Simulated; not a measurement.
# A hole started on one F atom in CaF2 (Fm-3m), part 2 of 2

Question: is an added hole in CaF2 (Fm-3m) a free carrier or a small polaron? The trial puts it on one F atom. The model is a cell of 108 host atoms; several levels of theory are compared, with their cost.

Plane-wave PAW DFT, PBE0 form with 0.35 exact exchange; relaxation of all atoms of a supercell at fixed charge in a uniform background; PAW set soft_1.

So far. Step 2 (Relaxation with the hole, PBE0 (α = 0.35)): Largest moments: 0.48 μB on F53, 0.48 μB on F57 and 0.01 μB on F8. The sizes of the moments in the atoms' spheres add to about 1.0 μB, shared by 2.1 atoms in effect, 99 % of it within 3.2 Å of the largest: the carrier is localised at or next to the trial site. Step 3 (The states that it is compared with): The hole binds F53 and F57 into a pair, 2.76 Å apart without it and 1.91 Å with it.

In doubt: the hybrid run may have settled on a false gap or state (in some of the runs), so the values of those runs are not to be relied on.

**4. States in the gap, PBE0 (α = 0.35)**

Level of this step: plane-wave PAW DFT, PBE0 form with 0.35 exact exchange; single point of a supercell at fixed charge in a uniform background; PAW set soft_1.

A single point on the relaxed atoms asks for the levels and how far each is spread.

qp1_M1_trap.hyb/input.yaml

```yaml
crystal:
  checkpoint: "../qp1_M1_trap.hrelax_smeared.run"
  host: checkpoint
total_charge: 1
basis:
  ecutwfc: 420
  xc_grid: 2
hamiltonian:
  xc: { preset: pbe0, exx: 0.35 }
  pseudopotentials: { kind: paw, paw: { folder: soft_1 } }
kpoints:
  mp_grid: { grid: [1, 1, 1] }
magnetization:
  spin_polarized: true
  initial_magnetization: 1
  spin_locking: { lock_magnetization: hard }
scf:
  occupations: { method: fermi_dirac, width: 0.01 }
  max_iter: 80
output:
  forces: true
  charged_corrections:
    epsilon: 2.29
    static_epsilon: 9.61
    defect_position: [0.416667, 0.416667, 0.5625]
  eigenvalues: true
  eigenstates: { localisation: true }
  efg: {}
checkpoint:
  read: "../qp1_M1_trap.hrelax_smeared.run"
  write: "../qp1_M1_trap.hyb.run"
  compress: false
  write_wavefunctions: true
  write_every: 100000
```

On the command line:

```sh
$ dft run input.yaml --threads 32 --pin off --max-ram 84787MiB --backend cuda --events-out ev --progress --plain --runs-dir out --max-vram 78GiB
```

Numbers of over 12 decimals in the logs are rounded to 6 here.

The program printed:

```text
[...]
crystal.checkpoint: the structure is that of <dir>, a `relax` run, at its step 13: its result, under {"exchange":"pbe","correlation":"pbe","exx":{"coeff":0.35,"omega":null}} at a charge of 1 e; 108 atoms read, 1 with a starting moment; [...]
[...]
device memory: the entry about to start is reckoned to put 9.1 GiB on a device that reports 166.6 GiB free (of which the cap on the GPU budget leaves the run 78.0 GiB)
GPU FFT provider: cuFFT
GPU libraries: cuBLAS 13.8.1, cuFFT 12.4.0, cuSOLVER 12.3.2
GPU matrix products: emulated (plane waves: as basis.precision tells), large ones in fixed point in workspaces of 1.00 GiB
Crystal: 108 atoms, lattice volume = 1507.054 Å³
Basis set: ecut = 420 eV, 29567 PW (Γ), exchange–correlation on 160×160×216 points (8 copies of the dense FFT grid, shifted against one another)
Bands: 540, of which v1, the nominal top of the filled ones, is band 432 counted from 1 (431 counted from 0)
Symmetry: 1 space group operations
[...]
k-points: 1
[...]
Stability of the state it starts from, as read at its close in the collinear treatment: not read, because the functional holds exact exchange (a hybrid, or Hartree-Fock), whose exchange loop this test does not read (fock_operator); its run was given moments
[...]
GPU buffer pool allocated for 691200 grid points (all kernels)
GPU transforms: local potential and band sums: pruned to the plane-wave sphere, on 80×80×108
[...]
Frozen-core exchange: fock
[...]
SCF iter   2: F=-123888.156747 eV  HF=-123888.156747 eV  |Δ(HF+E_count)|=  4.07e-10  Δρ=1.36e-7 (↑1.27e-7 ↓1.36e-7)  dr2=3.80e-10  dr2_m=1.56e-11  M=1.000 μB ∫|m|=1.148 μB sched 1.00e-12)  Hψ=1951
SCF 1 converged in 2 iterations: F = -123888.156747 eV  dr2 = 3.80e-10
[...]
hybrid outer 1: dexx = +2.292e-11 eV, tail = 9.30e-10 eV
[...]
SCF 2 converged in 2 iterations: F = -123888.156747 eV  dr2 = 1.24e-10
  Residual-converged pass: ⟨swp⟩=2.0  Hψ=1877  notcnv=0  max |occ|·‖R‖ = 1.6e-7 eV (tolerance 2.7e-7 eV)  dr2=1.20e-10  dr2_m=7.89e-12  dr2_onsite=2.67e-11  max |Δocc| = 0.0e0
[...]
this state was not tested for a lower state beside it, because the functional holds exact exchange (a hybrid, or Hartree-Fock), whose exchange loop this test does not read (fock_operator); [...]
[...]
Magnetization: 1.0000 μB (432.0000 up, 431.0000 down)
Absolute magnetization: 1.1512 μB (∫|ρ↑−ρ↓|, with the PAW one-centre terms)
[...]
Per-site moments (μB) at R_I (Å): [(-1.734631493204996e-7, 0.978186), (-9.76327190920357e-7, 0.976495), (4.195042638596695e-6, 0.975161), [... 6 left out ...]
Free energy (F): -123888.156747 eV
[...]
Internal energy: -123888.156747 eV  (E = F + TS)
E sigma→0 (E₀):  -123888.156747 eV
Fermi energy:    2.649856 (↑ 5.724366, ↓ 2.646404) eV
[...]
--- Forces (eV/Å), atoms counted from 1 ---
  atom   1  Ca    -0.00042677    -0.00023961     0.00053763
  atom   2  F      0.00179301     0.00179700    -0.00348082
  [... 4 atoms left out ...]
  [... 102 more lines of this table ...]
  max |Σ_I F_I| component: 5.27e-6 eV/Å
--- PAW observables at the nuclei: V_zz in 10²¹ V/m², potentials from the cell's mean, atoms counted from 1 ---
  [...]
--- Charged-cell corrections in eV (Makov–Payne, q = +1.000 e, ε = 2.290 of the electrons, 9.610 with the ions) ---
[...]
E_corr1          = +0.779440  (monopole, q²α_M/2εL)
  F Makov-Payne    = n/a  (the rows are of the electrons' constant alone; dft place-levels tells what screens the charge)
[...]
--- Band table (eV) ---
[...]
```

The job ended after 23 s (1 × NVIDIA GB200 with 32 threads of Arm Neoverse V2, shared host; peak memory 2.7 GiB; 2.8 min of CPU time).

Reading the cycles: dr2 is the Hartree energy of the density residual (eV), the measure of convergence; HF is the Harris–Foulkes estimate of the energy, which meets the free energy F at convergence.

From eigenstates.tsv, first k-point; energies on the run's zero. The participation number counts the atoms that a state is spread over, of 108; bands count from 0.

```
spin  band  energy (eV)  occupation  participation  largest share on  share
down   425        0.066        1.00           45.6               F27   0.05
down   426        0.070        1.00           27.0               F59   0.09
down   427        0.079        1.00           26.9               F59   0.08
down   428        0.103        1.00           41.0               F36   0.04
down   429        0.105        1.00           32.2               F75   0.06
down   430        0.105        1.00           38.8               F35   0.06
down   431        5.177        0.00            2.2               F53   0.47
down   432       11.339        0.00          102.9              F102   0.01
down   433       12.682        0.00           87.2                F8   0.02
down   434       12.699        0.00           89.5               F17   0.02
down   435       12.817        0.00           43.1               Ca7   0.08
  up   426        0.067        1.00           47.4               F27   0.05
  up   427        0.069        1.00           26.9               F59   0.09
  up   428        0.079        1.00           26.9               F59   0.08
  up   429        0.102        1.00           40.9               F36   0.04
  up   430        0.105        1.00           42.8               F75   0.05
  up   431        0.106        1.00           34.2               F59   0.05
  up   432       11.333        0.00          102.6              F102   0.01
  up   433       12.665        0.00           85.0                F8   0.03
  up   434       12.691        0.00           89.0               F53   0.02
  up   435       12.817        0.00           43.3               Ca7   0.08
  up   436       12.864        0.00           62.1              Ca55   0.05
```

Under PBE0 form with 0.35 exact exchange at the zone centre alone, the highest filled state is spin up, spread over 34 of 108 atoms, and the lowest empty one, 5.07 eV above it, is spin down, spread over 2 of 108 atoms.

The largest moments in the atoms' spheres: F57 0.48, F53 0.48, F8 0.01, F102 0.01, Ca91 0.00, Ca67 0.00 μB.

Contact couplings A = (2/3) μ0 ge μB gN μN ρs / (2S h), for each element's most abundant magnetic isotope:

```
atom  isotope  distance from the centre (Å)  contact spin density (e/Å³)  A (MHz)
 F57      19F                          0.42                         1.01    627.0
 F53      19F                          2.33                         1.01    626.7
  F8      19F                          2.49                       0.0197     12.3
F102      19F                          5.25                       0.0195     12.1
Ca91     43Ca                          2.58                      -0.0657      2.9
Ca67     43Ca                          2.58                      -0.0657      2.9
 F17      19F                          2.71                     -0.00269     -1.7
 F41      19F                          2.71                     -0.00269     -1.7
 F93      19F                          3.88                     -0.00266     -1.7
 F69      19F                          3.88                     -0.00266     -1.7
```

Uncorrected and at zero smearing, the relaxed cell lies 1.60 eV below the carrier in the undistorted cell.

This is not yet the binding energy: the image correction is missing, and with exact exchange at one k-point the spread carrier of the reference is itself shifted by a finite-cell term.

**5. Placing the level against the band edges**

A charged cell interacts with its images and has another zero of potential than the host, so place-levels corrects and aligns it with a run of the defect-free crystal.

levels.hyb.yaml

```yaml
host:
  run: host.hyb.run
states: [qp1_M1_trap.hyb.run, q0_ideal.hyb.run]
geometry_from:
  qp1_M1_trap.hyb.run: qp1_M1_trap.hrelax_smeared.run
  q0_ideal.hyb.run: q0_ideal.hrelax.run
  host.hyb.run: host.hrelax.run
chemical_potentials: {}
```

On the command line:

```sh
$ dft place-levels levels.hyb.yaml -- --threads 32 --pin off --max-ram 84787MiB --backend cuda --max-vram 78GiB
```

The program printed:

```text
(+1/0) 1.573 eV above the valence edge, 9.546 eV under the conduction edge
formation energy of charge +1: -1.573 eV with the Fermi level at the valence edge
formation energy of charge 0: +0.000 eV with the Fermi level at the valence edge
  edges by {"exchange":"pbe","correlation":"pbe","exx":{"coeff":0.35,"omega":null}}, gap 11.119 eV; the host is sampled to repeats of 11.69 Å
  the defect's cells are sampled to repeats of 11.69 Å, like sampling
  charge +1: -123887.9735 eV with its correction of +0.183 eV, at epsilon 9.61, aligned at sites: -0.0025 eV, mean over 59 atomic sites at or beyond 5.85 Å from the defect at [0.4167, 0.4167, 0.5625], with +0.000333 for the charge's moments and without [...]
  charge +1: by its spins about the atoms it stands at 0.500 0.500 0.500, with an rms radius of about 1.6 Å (0.9 0.9 0.9 Å across the planes of the cell's vectors)
  charge 0: +0.000 eV for its dipole among its images, +0.000 omitted
  of the host: (host) hybrid's levels can ripple along a path where its exchange mesh is coarse, and an extremum then takes the crest, of which none of its warnings tells: converge the edges in the exchange mesh (kpoints.mp_grid)
  of states[0] (qp1_M1_trap.hyb.run): its only k-point is the zone centre, where a defect's energies can be off by tenths of an eV or more: see "From the zone centre to a mesh" in the quickstart; [...]
  of states[1] (q0_ideal.hyb.run): its only k-point is the zone centre, where a defect's energies can be off by tenths of an eV or more: see "From the zone centre to a mesh" in the quickstart
```

Elapsed: 0.19 s, on 32 threads.

Counted from the neutral cell, this state lies 1.57 eV below a free hole at the valence top.

**6. Koopmans check**

With the atoms held, the hole is filled again. If the energy is linear in the filling of the trapped state, its one-particle level equals the difference of the two total energies; the miss tells whether the cure for self-interaction is too weak or too strong.

vertical.hyb.yaml

```yaml
host:
  run: host.hyb.run
states: [qp1_M1_trap.hyb.run, q0_ideal.hyb.run]
geometry_from:
  qp1_M1_trap.hyb.run: qp1_M1_trap.hrelax_smeared.run
  q0_ideal.hyb.run: q0_ideal.hrelax.run
  host.hyb.run: host.hrelax.run
  qp1_M1_trap.hyb.at_q0.run: qp1_M1_trap.hrelax_smeared.run
chemical_potentials: {}
epsilon: 2.29
static_epsilon: 9.61
vertical:
  - { from: qp1_M1_trap.hyb.run, to: qp1_M1_trap.hyb.at_q0.run, alignment: { sites: { defect_position: [0.416667, 0.416667, 0.5625] } } }
```

On the command line:

```sh
$ dft place-levels vertical.hyb.yaml -- --threads 32 --pin off --max-ram 84787MiB --backend cuda --max-vram 78GiB
```

The program printed:

```text
[...]
(+1/0) 1.573 eV above the valence edge, 9.546 eV under the conduction edge
formation energy of charge +1: -1.573 eV with the Fermi level at the valence edge
formation energy of charge 0: +0.000 eV with the Fermi level at the valence edge
vertical +1 to 0: -6.004 eV against the conduction edge, +5.115 eV against the valence edge
  from vertical[0].from (qp1_M1_trap.hyb.run) to vertical[0].to (qp1_M1_trap.hyb.at_q0.run): correction +0.410 eV (with +0.000 eV of the moments' energy among images, +0.011 omitted), at epsilon 2.29, the first's at 9.61; [...]
  one-particle level at charge +1: +4.583 eV over the valence edge, correction -0.369 eV
  of that level: its mesh has one k-point along a cell vector, or a list of points, so that it can be tenths of an eV off: output.eigenstates.nscf_kmesh removes part of the error, and two divisions an axis in kpoints.mp_grid remove most of it
  one-particle level at charge 0: +5.542 eV over the valence edge, correction +1.190 eV
[...]
the defect's cells are sampled to repeats of 11.69 Å, like sampling
[...]
charge +1: by its potential at epsilon 2.29 it stands at 0.500 0.500 0.500, with an rms radius of about 0.2 Å (0.1 0.1 0.0 Å across the planes of the cell's vectors)
  charge 0: +0.000 eV for its dipole among its images, +0.000 omitted
[...]
of vertical[0].from (qp1_M1_trap.hyb.run): its only k-point is the zone centre, where a defect's energies can be off by tenths of an eV or more: see "From the zone centre to a mesh" in the quickstart; [...]
  of vertical[0].to (qp1_M1_trap.hyb.at_q0.run): its only k-point is the zone centre, where a defect's energies can be off by tenths of an eV or more: see "From the zone centre to a mesh" in the quickstart; [...]
```

It took 0.35 s on 32 threads.

For the trial state:

```
vertical level from total energies (eV)  its correction (eV)  one-particle level at charge +1 (eV)  at charge 0 (eV)
                                   5.12                 0.41                                  4.58              5.54
```

All above the valence top and corrected for the images. The level at charge +1 misses the vertical level by 0.53 eV, less than the image corrections that enter it (-0.37 eV on the one-particle level, 0.41 eV on the vertical one), so the test is rough.

**7. Relaxing again with PBE**

As a control, the same structure relaxes without exact exchange or U. The start is the structure of PBE0 (α = 0.35).

qp1_M1_trap.semirelax/input.yaml

```yaml
crystal:
  checkpoint: "../qp1_M1_trap.hrelax_smeared.run"
  host: checkpoint
total_charge: 1
basis:
  ecutwfc: 420
  xc_grid: 2
hamiltonian:
  xc: pbe
  pseudopotentials: { kind: paw, paw: { folder: soft_1 } }
kpoints:
  mp_grid: { grid: [1, 1, 1] }
magnetization:
  spin_polarized: true
  initial_magnetization: 1
  spin_locking: { lock_magnetization: hard }
scf:
  occupations: { method: fermi_dirac, width: 0.01 }
  max_iter: 80
output:
  forces: true
  charged_corrections:
    epsilon: 2.29
    static_epsilon: 9.61
    defect_position: [0.416667, 0.416667, 0.5625]
relax:
  f_tol: 0.02
  max_steps: 60
  escape_saddle: false
checkpoint:
  read: "../qp1_M1_trap.hrelax_smeared.run"
  write: "../qp1_M1_trap.semirelax.run"
  compress: false
  write_wavefunctions: true
  write_every: 100000
```

On the command line:

```sh
$ dft run input.yaml --threads 32 --pin off --max-ram 84787MiB --backend cuda --events-out ev --progress --plain --runs-dir out --max-vram 78GiB
```

It took 8 s on 1 × NVIDIA GB200 with 32 threads; peak memory 2.2 GiB; 34 s of CPU time.

The relaxation took 7 steps and gained 0.45 eV.

From the single point at the end of this step. The sizes of the moments in the atoms' spheres add to about 1.0 μB, shared by more than 30 atoms in effect: the carrier has spread out.

No level is given here: the program refused to align this charged cell with the host.

**8. All levels of theory side by side**

```
  level of theory    atoms  gap (eV)  atoms that share the moment  localised  energy against the free hole (eV)  Koopmans miss (eV)  time for the trial state
PBE0 (α = 0.35) †  relaxed     11.12                          2.1        yes                              -1.57               -0.53                   3.7 min
              PBE  relaxed         -                 more than 30         no                                  -                   -                      12 s
```

† Here the hybrid relaxation or its single point carries a warning about the state that it reached (a narrow gap in its semilocal warm-up or between frontier levels), so a lower state with the carrier may exist.

**9. Summary of results**

| Property | Result |
| --- | --- |
| carrier localised (PBE) | no |
| state found, lowest state in doubt (PBE0 (α = 0.35)) | localised |

In words: With PBE0 (α = 0.35) the hole is localised, shared by F53 and F57, and lies 1.57 eV below the free carrier: a stable small polaron at this level. The hybrid relaxation or its single point carries a warning about the state that it reached (a narrow gap in its semilocal warm-up or between frontier levels), so a lower state with the carrier may exist; the numbers describe the state found. The hole binds F53 and F57 into a pair, 2.76 Å apart without it and 1.91 Å with it (PBE0 (α = 0.35)). The answer hangs on the method: localised after relaxing with PBE0 (α = 0.35), spread with PBE. Semilocal functionals favour spread carriers, so their answer alone decides nothing. The Koopmans misses (0.53 eV with PBE0 (α = 0.35)) allow no firm verdict on self-interaction, since a miss is smaller than the correction that enters it. A relaxation step took 15 s with PBE0 (α = 0.35) and 1.1 s with PBE. The point with the carrier in the undistorted cell ran without the search for lower states. One trial site was relaxed, so another site or form can lie lower. Keep in mind: sampling at the zone centre alone can move energies of charged and open-shell states by tenths of an eV or more in cells of this size.

[Logs are printed without paths, hosts, clocks, repeated set-up lines and the standing remarks that a program may print on its own settings, such as how far it seeks lower states.]

[Hosts, paths, dates, database ids (printed as entryN), source tags and the programs' standing remarks are cut or masked in the printed files.]

[For some hosts the program warned that the k-mesh of the response run may be too coarse for force constants and the static dielectric constant; such warnings are not shown here.]
